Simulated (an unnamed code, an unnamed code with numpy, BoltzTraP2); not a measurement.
Entries from a set of simulations; values are calculated unless marked as measured.

```xyz
2
Lattice="0.000 2.269 2.269 2.269 0.000 2.269 2.269 2.269 0.000" Properties=species:S:1:pos:R:3 pbc="T T T" subject="What limits the mobility in BP" method="DFT LDA, scalar-relativistic, plane waves, PAW" program="unnamed code and the unnamed code with numpy post-processing" settings_of_one_run="cutoff 420 eV, 10×10×10 k-mesh, fixed occupations" cost="3 runs, 8.2 s in all on 4 threads of Arm Neoverse V2, shared host (the runs of this entry)" notes="Two models stand side by side: the polaron model dresses the carrier and counts polar modes alone, while the relaxation-time model keeps the bare mass and adds acoustic and impurity scattering, so their mobilities need not agree. Hellwarth’s formula also reads low where kT is well under the phonon energy, by about 3kT/2ħω. These are closed-form models on parabolic, isotropic bands, good for trends. They leave out intervalley, optical deformation and piezoelectric scattering, so where polar coupling is weak the mobilities can be several times too high, for holes up to ten times. Semilocal functionals usually give gaps that are too small, and light masses that are too light along with them. The cell is held at the given size, where this functional leaves a pressure of -5.2 GPa; gaps, masses and elastic constants belong to that cell. Without spin–orbit coupling the valence top is threefold; the coupling would split off one band and change the heavy-hole masses." electron_polaron="α = 0.0103, binding 1.03 meV, Hellwarth mobility (polar modes) 27600 cm²/Vs at 300 K" hole_polaron="α = 0.0117, binding 1.16 meV, Hellwarth mobility (polar modes) 22200 cm²/Vs at 300 K" electron_mobility_model_300_k_1e17_cm_minus3="1660 cm²/Vs" hole_mobility_model_300_k_1e17_cm_minus3="1540 cm²/Vs" electron_hydrogenic_level="48.4 meV, effective-mass donor or acceptor, conductivity mass and static constant" electron_bohr_radius="16 Å" hole_hydrogenic_level="53.2 meV, effective-mass donor or acceptor, conductivity mass and static constant" hole_bohr_radius="14.5 Å" froehlich_estimate_of_the_gap_shift="-2.2 meV, zero-point, weak-coupling estimate" wannier_exciton_binding="26, 25.4 meV, with eps_inf and with eps_static"
B     0.000    0.000    0.000
P     3.404    3.404    3.404
```

[Launcher and loader lines and one remark on files are left out of these logs.]

[Logs are printed without paths, hosts, clocks, repeated set-up lines and the standing remarks that a program may print on its own settings, such as how far it seeks lower states.]

[Hosts, paths, dates, database ids (printed as entryN), source tags and the programs' standing remarks are cut or masked in the printed files.]
